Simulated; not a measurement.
# Magnetic state of FeNi from several starts

Aim: find out whether FeNi carries moments, and which collinear order costs least.

Program: an electronic-structure code. Level of theory: r²SCAN; plane-wave spin-polarised DFT, collinear, default PAW files, self-consistent single point. Results are calculated unless marked as measured.

This is a report of a sequence of runs, with most program output left out.

### Step 1. Set-up

The structure is orthorhombic, space group Cmmm (No. 65). Conventional cell: a = 2.874 Å, b = 3.963 Å, c = 3.949 Å, α = 90.00°, β = 90.00°, γ = 90.00°. Nearest to Fe lie 4 Ni at 2.44 Å and 4 Fe at 2.45 Å. Nearest to Ni lie 4 Fe at 2.44 Å and 4 Ni at 2.45 Å. Farther neighbours are not listed.

### Step 2. Start 1: ferro ++

The first start has every moment pointing the same way.

input.yaml reads:

```yaml
crystal:
  lattice:
    - [1.437016, -1.981312, 0.0]
    - [1.437016, 1.981312, 0.0]
    - [0.0, 0.0, 3.949288]
  atoms:
    - { symbol: Fe, position: [0.0, 0.0, 0.0], spin: 2.8 }
    - { symbol: Ni, position: [0.5, 0.5, 0.5], spin: 1.0 }
magnetization:
  spin_polarized: true
kpoints:
  mp_grid: { grid: [16, 16, 10] }
hamiltonian:
  xc: r2scan
scf:
  occupations: { method: fermi_dirac, width: 0.1 }
  lower_state_search: "off"
checkpoint:
  write: ground.run
  compress: false
  write_wavefunctions: false
  write_every: 100000
```

Run with:

```bash
$ dft run input.yaml --threads 2 --pin off --max-ram 5120MiB --backend cpu --events-out ev --progress --plain --runs-dir out
```

Run time: 53 s. Hardware: 2 threads of Arm Neoverse V1, shared host; peak memory 0.67 GiB.

Site moment by atom:

```tsv
atom	site moment (μB)
Fe1	2.94
Ni2	0.81
```

The run ends ferromagnetic, with moments up to 2.94 μB.

### Step 3. Start 2: antiferro q=(0,0,1/2) +−+−

Wavevectors q are in fractions of the reciprocal vectors of the first cell as typed.

Opposed moments come next; the k mesh has the same density, so that energies compare.

This order needs a doubled cell of 4 atoms.

input.yaml, the sections that differ from step 2:

```yaml
crystal:
  lattice:
    - [1.437016, -1.981312, 0.0]
    - [1.437016, 1.981312, 0.0]
    - [0.0, 0.0, 7.898576]
  atoms:
    - { symbol: Fe, position: [0.0, 0.0, 0.0], spin: 2.8 }
    - { symbol: Fe, position: [0.0, 0.0, 0.5], spin: -2.8 }
    - { symbol: Ni, position: [0.5, 0.5, 0.25], spin: 1.0 }
    - { symbol: Ni, position: [0.5, 0.5, 0.75], spin: -1.0 }
kpoints:
  mp_grid: { grid: [16, 16, 5] }
# magnetization, hamiltonian, scf, checkpoint: as in step 2
```

The job ended after 1.9 min (2 threads; peak memory 0.89 GiB).

Site moment by atom:

```tsv
atom	site moment (μB)
Fe1	2.92
Fe2	-2.92
Ni3	0.00
Ni4	0.00
```

The run ends antiferromagnetic, with moments up to 2.92 μB; some typed moments fell under 0.15 μB, 98.8 meV an atom above the first run in free energy.

### Step 4. Start 3: antiferro q=(0,1/2,0) +−+−

A self-consistent run from these starting moments shows which magnetic state they lead to.

This order needs a doubled cell of 4 atoms.

This run holds the same structure in another cell (b 2.448 → 4.895 Å, c 7.899 → 3.949 Å).

input.yaml, the sections that differ from step 3:

```yaml
crystal:
  lattice:
    - [1.437016, -1.981312, 0.0]
    - [2.874032, 3.962624, 0.0]
    - [0.0, 0.0, 3.949288]
  atoms:
    - { symbol: Fe, position: [0.0, 0.0, 0.0], spin: 2.8 }
    - { symbol: Fe, position: [0.0, 0.5, 0.0], spin: -2.8 }
    - { symbol: Ni, position: [0.5, 0.25, 0.5], spin: 1.0 }
    - { symbol: Ni, position: [0.5, 0.75, 0.5], spin: -1.0 }
kpoints:
  mp_grid: { grid: [16, 8, 10] }
# magnetization, hamiltonian, scf, checkpoint: as in step 3
```

Wall time 3.2 min (2 threads); peak memory 1.3 GiB.

Site moment by atom:

```tsv
atom	site moment (μB)
Fe1	2.87
Fe2	-2.87
Ni3	0.00
Ni4	0.00
```

The run ends antiferromagnetic, with moments up to 2.87 μB; some typed moments fell under 0.15 μB, 183 meV an atom above the first run in free energy.

### Step 5. Run 4 (antiferro q=(1/2,1/2,0) +−+−)

This order needs a doubled cell of 4 atoms.

This run holds the same structure in another cell (a 2.448 → 4.895 Å, b 4.895 → 2.874 Å, γ 108.1 → 54.0°).

input.yaml, the sections that differ from step 4:

```yaml
crystal:
  lattice:
    - [2.874032, -3.962624, 0.0]
    - [2.874032, 0.0, 0.0]
    - [0.0, 0.0, 3.949288]
  atoms:
    - { symbol: Fe, position: [0.0, 0.0, 0.0], spin: 2.8 }
    - { symbol: Fe, position: [0.5, 0.0, 0.0], spin: -2.8 }
    - { symbol: Ni, position: [0.0, 0.5, 0.5], spin: 1.0 }
    - { symbol: Ni, position: [0.5, 0.5, 0.5], spin: -1.0 }
kpoints:
  mp_grid: { grid: [8, 16, 10] }
# magnetization, hamiltonian, scf, checkpoint: as in step 4
```

Run time: 70 s. Hardware: 2 threads; peak memory 1 GiB; 2.3 min of CPU time.

The run ends antiferromagnetic, with moments up to 2.72 μB, 253 meV an atom above the first run in free energy.

### Step 6. The states side by side

Lowest of the starts tried; no proof of the ground state; «order kept» is no where a typed moment turned over or fell under 0.15 μB. Ranking, by row:

```tsv
typed order	final state	order kept	energy over the lowest (meV an atom)	energy (meV a magnetic atom)	largest moment (μB)	net moment (μB a cell)	atoms
ferro ++	ferromagnetic	yes	0	0	2.94	3.565	2
antiferro q=(0,0,1/2) +-+-	antiferromagnetic	no	98.83	98.83	2.925	0	4
antiferro q=(0,1/2,0) +-+-	antiferromagnetic	no	182.6	182.6	2.874	0	4
antiferro q=(1/2,1/2,0) +-+-	antiferromagnetic	yes	252.8	252.8	2.724	0	4
```

### Step 7. Summary of results

```json
{
 "lowest state found": "ferromagnetic (typed ferro ++)",
 "largest site moment in that state": "2.94 μB",
 "net moment a cell in that state": "3.57 μB",
 "next state": "antiferromagnetic, 98.8 meV a magnetic atom higher"
}
```

Of the runs that finished, the ferromagnetic state from the start «ferro ++» lies lowest, with moments up to 2.94 μB, 99 meV a magnetic atom below the next, an antiferromagnetic state. 2 of 4 starts lost or turned typed moments, so their energies belong to the state reached, not the one typed.

Caveats: Only free energies at a smearing of 0.1 eV are compared; with states at the Fermi level the differences shift at zero width. Only 4 distinct collinear end states were compared; further patterns, canted and longer-period orders are not in the ranking. The cell is a computed entry of a database, at its computed volume; whether it is the phase that this substance takes at low temperature was not checked, so the results belong to this structure alone. The program's own search for lower states was off in the run that this rests on.

[Logs and program files are shortened in this print: banners, set-up blocks, solver, clock and traceback lines can be left out without a mark of their own.]

[Logs are printed without paths, hosts, clocks, repeated set-up lines and the standing remarks that a program may print on its own settings, such as how far it seeks lower states.]

[Hosts, paths, dates, database ids (printed as entryN), source tags and the programs' standing remarks are cut or masked in the printed files.]

[Where a cell is said to come from a database of computed structures, the database is the Materials Project.]
